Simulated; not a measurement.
# Collinear magnetic orders of hypothetical Al4Co, part 2 of 2

A self-consistent run ends on one state, which hangs on the start. Several orders of hypothetical Al4Co are therefore started and their energies compared.

Plane-wave spin-polarised DFT; first run at PBE; each input names its own settings.

So far: The starting structure; A first, coarse relaxation; Relaxing the structure. The relaxed cell has a = 5.569 Å (conventional setting).

## 4. Start 1: ferro +

Level of this step: PBE; plane-wave spin-polarised DFT, collinear, default PAW files, self-consistent single point.

The first start has every moment pointing the same way.

Input file input.yaml:

```yaml
crystal:
  lattice:
    - [-2.78450764, 2.78450764, 2.78450764]
    - [2.78450764, -2.78450764, 2.78450764]
    - [2.78450764, 2.78450764, -2.78450764]
  atoms:
    - { symbol: Co, position: [0.0, 0.0, 0.0], spin: 2.0 }
    - { symbol: Al, position: [0.0, 0.0, 0.5] }
    - { symbol: Al, position: [0.0, 0.5, 0.0] }
    - { symbol: Al, position: [0.5, 0.0, 0.0] }
    - { symbol: Al, position: [0.5, 0.5, 0.5] }
magnetization:
  spin_polarized: true
kpoints:
  mp_grid: { grid: [10, 10, 10] }
hamiltonian:
  xc: pbe
scf:
  occupations: { method: fermi_dirac, width: 0.1 }
  lower_state_search: "off"
checkpoint:
  write: ground.run
  compress: false
  write_wavefunctions: false
  write_every: 100000
output:
  write_density: true
  write_potential: true
  elf: true
  volumetric_format: npy
```

Command:

```console
dft run input.yaml --threads 2 --pin off --max-ram 5120MiB --backend cpu --events-out ev --progress --plain --runs-dir out
```

Numbers of over 12 decimals in the logs are rounded to 6 here.

The program printed:

```text
[...]
Crystal: 5 atoms, lattice volume = 86.359 Å³
Basis set: ecut = 420 eV, 1721 PW (Γ)
Bands: 21, of which v1, the nominal top of the filled ones, is band 15 counted from 1 (14 counted from 0)
Symmetry: 48 space group operations
[...]
k-points: 47 of 1000
[...]
Starting moments: Σ|m| = 2 μB on 1 of 5 sites
[...]
SCF iter   1: F=—  HF=-7279.566788 eV  |F-HF|=—  |Δ(HF+E_count)|=         —  Δρ=1.48e-1 (↑1.88e-2 ↓1.48e-1)  dr2=2.59e1  dr2_m=4.24e0  M=0.358 μB ∫|m|=0.523 μB  β_m=0.30  ethr=3.10e-3  ⟨swp⟩=6.5  Hψ=10322  notcnv=0
[...]
SCF iter  23: F=-7276.693739 eV  HF=-7276.693739 eV  |F-HF|=2.36e-10  |Δ(HF+E_count)|=  5.19e-10  Δρ=3.42e-7 (↑3.06e-7 ↓3.42e-7)  dr2=2.72e-10  dr2_m=2.13e-12  M=0.000 μB ∫|m|=0.000 μB  ethr=3.24e-12  ⟨swp⟩=1.0  Hψ=5331  notcnv=0
[...]
SCF 1 converged in 23 iterations: F = -7276.693739 eV  dr2 = 2.72e-10
[...]
SCF converged after 23 iterations
Magnetization: 0.0000 μB (14.5000 up, 14.5000 down)
Absolute magnetization: 0.0000 μB (∫|ρ↑−ρ↓|, with the PAW one-centre terms)
[...]
Per-site moments (μB) at R_I (Å): [(3.5210009563977776e-6, 0.994725), (2.3035860106987385e-7, 0.994725), (2.3035860108367445e-7, 0.994725), (2.3035860114567112e-7, 0.994725), (2.303586017265674e-7, 0.994725)]
Free energy (F): -7276.693739 eV
[...]
Internal energy: -7276.565496 eV  (E = F + TS)
E sigma→0 (E₀):  -7276.629618 eV
Entropy (-TS):   -0.128243 eV (-25.649 meV/atom)
Fermi energy:    7.779554 eV
[...]
--- Band table (eV; the first three rows and the last of 94) ---
  k-point 0 ↑: bands = [... 11 lower, 6.1161, 6.1161, 7.0712, 7.0712, 7.0712, 8.9344, 9.1901, 9.1901, ... 2 higher]
  k-point 1 ↑: bands = [... 11 lower, 6.0145, 6.0773, 7.1231, 7.1371, 7.1670, 9.1574, 9.3679, 9.4783, ... 2 higher]
  k-point 2 ↑: bands = [... 11 lower, 5.8106, 5.9537, 7.2421, 7.3423, 7.3734, 9.4183, 9.9083, 10.2338, ... 2 higher]
  k-point 46 ↓: bands = [... 11 lower, 5.3753, 5.3753, 7.1824, 7.1824, 11.3742, 11.3742, 11.3742, 12.3963, ... 2 higher]
```

Run time: 11 s. Hardware: 2 threads of Arm Neoverse V2, shared host; peak memory 0.42 GiB; 20 s of CPU time.

The column dr2 measures how far the density is from self-consistency, as an energy; F and HF (Harris–Foulkes) agree once it is small.

The site moment vanishes on all atoms.

The run ends non-magnetic by the rule used here (no moment over 0.15 μB; the largest is 0.000).

Valence density in the ac plane of the conventional cell at fractional y = 0.250, with atoms of Al within 0.2 Å of it. It is the smooth field of the valence electrons, not physical close to the nuclei.

Values in e/Å³, 15 rows by 15 columns, each cell a mean:
```
0.20 0.22 0.24 0.24 0.21 0.16 0.12 0.10 0.11 0.14 0.19 0.23 0.24 0.23 0.20
0.22 0.24 0.24 0.20 0.18 0.17 0.15 0.13 0.14 0.16 0.17 0.19 0.22 0.24 0.23
0.24 0.24 0.18 0.10 0.10 0.15 0.19 0.18 0.19 0.17 0.11 0.09 0.14 0.22 0.24
0.23 0.22 0.13 0.07 0.07 0.13 0.22 0.22 0.23 0.18 0.09 0.07 0.09 0.19 0.23
0.18 0.19 0.14 0.09 0.10 0.18 0.24 0.24 0.24 0.22 0.13 0.09 0.11 0.17 0.19
0.14 0.16 0.17 0.17 0.20 0.24 0.24 0.22 0.23 0.24 0.22 0.18 0.17 0.16 0.14
0.10 0.12 0.17 0.21 0.24 0.24 0.22 0.20 0.21 0.23 0.24 0.23 0.19 0.14 0.11
0.09 0.12 0.16 0.21 0.24 0.23 0.21 0.19 0.20 0.22 0.24 0.22 0.18 0.13 0.10
0.11 0.14 0.17 0.21 0.24 0.24 0.22 0.21 0.22 0.24 0.24 0.22 0.19 0.15 0.12
0.16 0.17 0.16 0.13 0.15 0.22 0.24 0.23 0.24 0.24 0.18 0.13 0.15 0.17 0.16
0.21 0.20 0.13 0.08 0.08 0.15 0.24 0.24 0.24 0.20 0.10 0.07 0.10 0.18 0.21
0.24 0.23 0.14 0.08 0.08 0.13 0.21 0.21 0.21 0.17 0.09 0.07 0.10 0.20 0.24
0.23 0.24 0.21 0.14 0.13 0.16 0.17 0.16 0.17 0.17 0.14 0.13 0.18 0.24 0.24
0.21 0.23 0.24 0.23 0.20 0.17 0.14 0.12 0.12 0.16 0.19 0.22 0.24 0.24 0.22
0.20 0.21 0.23 0.24 0.21 0.16 0.11 0.09 0.10 0.14 0.18 0.23 0.24 0.22 0.20
```
Columns run along a (5.6 Å), rows up along c (5.6 Å), edges of the conventional cell, whose origin can differ from the input's. Atoms in or near the plane, at fractional coordinates: Al at (0.25, 0.75), Al at (0.75, 0.75), Al at (0.75, 0.25), Al at (0.25, 0.25).

ELF in the ac plane of the conventional cell at fractional y = 0.250, with atoms of Al within 0.2 Å of it. It is the smooth field of the valence electrons, not physical close to the nuclei.

Values, 15 rows by 15 columns, each cell a mean:
```
0.38 0.49 0.65 0.73 0.70 0.59 0.44 0.35 0.38 0.52 0.66 0.73 0.70 0.56 0.41
0.54 0.60 0.60 0.48 0.43 0.49 0.52 0.50 0.51 0.51 0.44 0.45 0.56 0.63 0.56
0.69 0.66 0.33 0.11 0.09 0.27 0.60 0.66 0.65 0.42 0.13 0.10 0.19 0.56 0.70
0.74 0.63 0.18 0.18 0.17 0.20 0.65 0.74 0.72 0.41 0.10 0.23 0.10 0.45 0.73
0.67 0.59 0.24 0.09 0.11 0.34 0.67 0.70 0.70 0.53 0.16 0.10 0.13 0.44 0.66
0.51 0.53 0.47 0.40 0.46 0.59 0.61 0.55 0.58 0.63 0.53 0.41 0.42 0.51 0.52
0.36 0.45 0.59 0.70 0.72 0.64 0.49 0.38 0.43 0.58 0.70 0.72 0.65 0.51 0.38
0.32 0.42 0.60 0.72 0.73 0.62 0.45 0.33 0.38 0.55 0.70 0.74 0.66 0.50 0.35
0.42 0.48 0.56 0.62 0.67 0.65 0.54 0.45 0.49 0.61 0.67 0.65 0.60 0.52 0.44
0.59 0.55 0.35 0.20 0.26 0.50 0.65 0.62 0.64 0.59 0.34 0.20 0.27 0.49 0.59
0.72 0.60 0.19 0.13 0.11 0.26 0.67 0.73 0.72 0.46 0.11 0.17 0.09 0.43 0.70
0.74 0.65 0.22 0.13 0.13 0.20 0.62 0.72 0.70 0.40 0.09 0.18 0.11 0.48 0.73
0.63 0.65 0.47 0.22 0.19 0.35 0.56 0.60 0.59 0.47 0.24 0.18 0.33 0.60 0.65
0.46 0.56 0.65 0.65 0.60 0.55 0.48 0.42 0.45 0.53 0.59 0.63 0.66 0.60 0.49
0.34 0.46 0.63 0.74 0.72 0.59 0.42 0.32 0.36 0.51 0.67 0.74 0.69 0.54 0.38
```
Columns run along a (5.6 Å), rows up along c (5.6 Å), edges of the conventional cell, whose origin can differ from the input's. Atoms in or near the plane, at fractional coordinates: Al at (0.25, 0.75), Al at (0.75, 0.75), Al at (0.75, 0.25), Al at (0.25, 0.25).

## 5. Run 2 (antiferro q=(0,0,1/2) +−)

Wavevectors q are in fractions of the reciprocal vectors of the first cell as typed.

Opposed moments come next; the k mesh has the same density, so that energies compare.

The cell is doubled to 10 atoms to hold this order.

input.yaml, the sections that differ from step 4:

```yaml
crystal:
  lattice:
    - [-2.78450764, 2.78450764, 2.78450764]
    - [2.78450764, -2.78450764, 2.78450764]
    - [5.56901528, 5.56901528, -5.56901528]
  atoms:
    - { symbol: Co, position: [0.0, 0.0, 0.0], spin: 2.0 }
    - { symbol: Co, position: [0.0, 0.0, 0.5], spin: -2.0 }
    - { symbol: Al, position: [0.0, 0.0, 0.25] }
    - { symbol: Al, position: [0.0, 0.0, 0.75] }
    - { symbol: Al, position: [0.0, 0.5, 0.0] }
    - { symbol: Al, position: [0.0, 0.5, 0.5] }
    - { symbol: Al, position: [0.5, 0.0, 0.0] }
    - { symbol: Al, position: [0.5, 0.0, 0.5] }
    - { symbol: Al, position: [0.5, 0.5, 0.25] }
    - { symbol: Al, position: [0.5, 0.5, 0.75] }
kpoints:
  mp_grid: { grid: [10, 10, 5] }
# magnetization, hamiltonian, scf, checkpoint: as in step 4
# output: removed
```

The program printed:

```text
[...]
Crystal: 10 atoms, lattice volume = 172.717 Å³
Basis set: ecut = 420 eV, 3415 PW (Γ)
Bands: 41, of which v1, the nominal top of the filled ones, is band 29 counted from 1 (28 counted from 0)
Symmetry: 8 space group operations
[...]
k-points: 93 of 500
[...]
Starting moments: Σ|m| = 4 μB on 2 of 10 sites
Starting magnetic order: antiferromagnet; a translation exchanges its spin sublattices: spin-degenerate at every k-point
[...]
SCF iter   1: F=—  HF=-14559.132332 eV  |F-HF|=—  |Δ(HF+E_count)|=         —  Δρ=1.06e-1 (↑1.06e-1 ↓1.06e-1)  dr2=5.19e1  dr2_m=8.51e0  M=0.000 μB ∫|m|=1.011 μB  β_m=0.30  ethr=3.10e-3  ⟨swp⟩=10.4  Hψ=20645  notcnv=0  defer=40
[...]
SCF iter  22: F=-14553.387478 eV  HF=-14553.387478 eV  |F-HF|=4.03e-9  |Δ(HF+E_count)|=  1.09e-11  Δρ=8.86e-7 (↑8.86e-7 ↓8.86e-7)  dr2=4.27e-9  dr2_m=1.23e-11  M=0.000 μB ∫|m|=0.000 μB  ethr=4.21e-11  ⟨swp⟩=1.0  Hψ=7882  notcnv=0
[...]
SCF 1 converged in 22 iterations: F = -14553.387478 eV  dr2 = 4.27e-9
[...]
SCF converged after 22 iterations
Magnetization: 0.0000 μB (29.0000 up, 29.0000 down)
Absolute magnetization: 0.0000 μB (∫|ρ↑−ρ↓|, with the PAW one-centre terms)
[...]
Per-site moments (μB) at R_I (Å): [(-2.102719870019011e-6, 0.994725), (2.102719870019011e-6, 0.994725), (0, 0.994725), (0, 0.994725), (2.5698168919811254e-7, 0.994725), (-2.5698168919811254e-7, 0.994725), (2.5698168919811206e-7, 0.994725), (-2.5698168919811206e-7, 0.994725), (0, 0.994725), (0, 0.994725)]
Free energy (F): -14553.387478 eV
[...]
Internal energy: -14553.130994 eV  (E = F + TS)
E sigma→0 (E₀):  -14553.259236 eV
Entropy (-TS):   -0.256484 eV (-25.648 meV/atom)
Fermi energy:    7.779550 eV
[...]
```

Run time: 30 s. Hardware: 2 threads; peak memory 0.98 GiB; 59 s of CPU time.

The site moment vanishes on all atoms.

The run ends non-magnetic by the rule used here (no moment over 0.15 μB; the largest is 0.000).

## 6. Outcome

```json
{
  "lowest state found": "non-magnetic",
  "starts that kept a moment": "0 of 2"
}
```

What this shows: None of the 2 starts keeps a moment, so these runs find no magnetism at this level; orders in larger cells may still exist. The runs' energies spread over under 0.001 meV an atom. Over both relaxations the volume changed by +8.0 %. The shortest Co–Co distance went from 4.70 to 4.82 Å.

Caveats: Only free energies at a smearing of 0.1 eV are compared; with states at the Fermi level the differences shift at zero width. Only the starts of this study were tried; further patterns, canted and longer-period orders are not in the ranking. The program's own search for lower states was off in the run that this rests on. The compound is invented; its stability against other structures was not tested.

[Logs and program files are shortened in this print: banners, set-up blocks, solver, clock and traceback lines can be left out without a mark of their own.]

[Logs are printed without paths, hosts, clocks, repeated set-up lines and the standing remarks that a program may print on its own settings, such as how far it seeks lower states.]

[Hosts, paths, dates, database ids (printed as entryN), source tags and the programs' standing remarks are cut or masked in the printed files.]

[Where a cell is said to come from a database of computed structures, the database is the Materials Project.]
